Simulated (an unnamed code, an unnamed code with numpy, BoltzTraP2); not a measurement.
## GaP: Seebeck coefficient, 300 K against p-type doping, fitted and tested on a withheld row

System: GaP, 2 Ga and 2 P in the cell, space group R-3m. Cell as run: a = 6.668, b = 6.668, c = 6.668 Å, angles 33.1, 33.1, 33.1°, 4 atoms. From the study “Band extrema and thermoelectric coefficients of GaP”.

Method: DFT LDA, scalar-relativistic, plane waves, PAW (unnamed code). Settings shared by all rows: cutoff 420 eV. Semilocal functionals usually give gaps that are too small, and light masses that are too light along with them. Spin–orbit coupling is left out, which can shift and split bands of the heavier elements.

Boltzmann transport in rigid bands with a constant relaxation time, without phonon drag. Mean of the diagonal.

Computed values, one withheld:

| p-type doping (cm⁻³) | Seebeck coefficient, 300 K (μV/K) |
| --- | --- |
| 1.000e17 | 695.6 |
| 1.000e18 | 497.6 |
| 3.000e18 | 403.8 |
| 1.000e19 | ? |
| 3.000e19 | 215.3 |
| 1.000e20 | 128.4 |
| 3.000e20 | 69.1 |
| 1.000e21 | 43.1 |

Choose a law, fit it, and give the withheld Seebeck coefficient, 300 K (p-type doping = 1.000e19 cm⁻³).

**Law.** For a non-degenerate semiconductor the Seebeck coefficient moves by (k/e) ln 10 = 198 μV/K for each decade of carriers, a straight line in log10 n. Only rows with |S| over 200 μV/K (a picked bound, near the onset of degeneracy) and past any maximum of |S| are used. In symbols, S = c0 + c1 log10 n, with Seebeck coefficient, 300 K in μV/K.

**Fit.** Least squares on 4 rows: the means are 18.2385 for log10 n and 453.075 for the value; the sums about the means are Sxx = 3.18153 and Sxy = -617.223. So c1 = Sxy/Sxx = -194.002 and c0 = 453.075 − c1 × 18.2385 = 3991.38.

| p-type doping (cm⁻³) | log10 n | computed | fit | computed − fit |
| --- | --- | --- | --- | --- |
| 1.000e17 | 17 | 695.6 | 693.35 | 2.25 |
| 1.000e18 | 18 | 497.6 | 499.34 | -1.74 |
| 3.000e18 | 18.477 | 403.8 | 406.81 | -3.01 |
| 3.000e19 | 19.477 | 215.3 | 212.80 | 2.50 |

The slope is -194 μV/K a decade, 98 % of the non-degenerate 198.

**Prediction.** At p-type doping = 1.000e19 cm⁻³, log10 n = 19, so the law predicts 305.34 μV/K. The computed value is 303.0 μV/K, 2.34 below the prediction (0.8 % of it). The row lies between fitted rows, so this is an interpolation. The miss is about equal to the rms residual of the fit, 2.42.

Wall times in the study that this comes from, which may hold more runs than are used here (unnamed code, LDA, GaP, 4 atoms, cutoff 420 eV), all on 2 threads of Intel Xeon 6975P-C (Granite Rapids), shared host:

| run | k-mesh | dense mesh | runs | wall time |
| --- | --- | --- | --- | --- |
| SCF | 6×6×6 | – | 1 | 0.92 s |
| cell relaxation | 9×9×9 | – | 2 | 4.6 to 16 s each |
| SCF, dense-mesh levels and bands, from a saved state | 9×9×9 | 18×18×18 | 1 | 12 s |
| SCF and states at listed k-points, from a saved state | 9×9×9 | – | 3 | 2.4 to 4.7 s each |

[Hosts, paths, dates, database ids (printed as entryN), source tags and the programs' standing remarks are cut or masked in the printed files.]
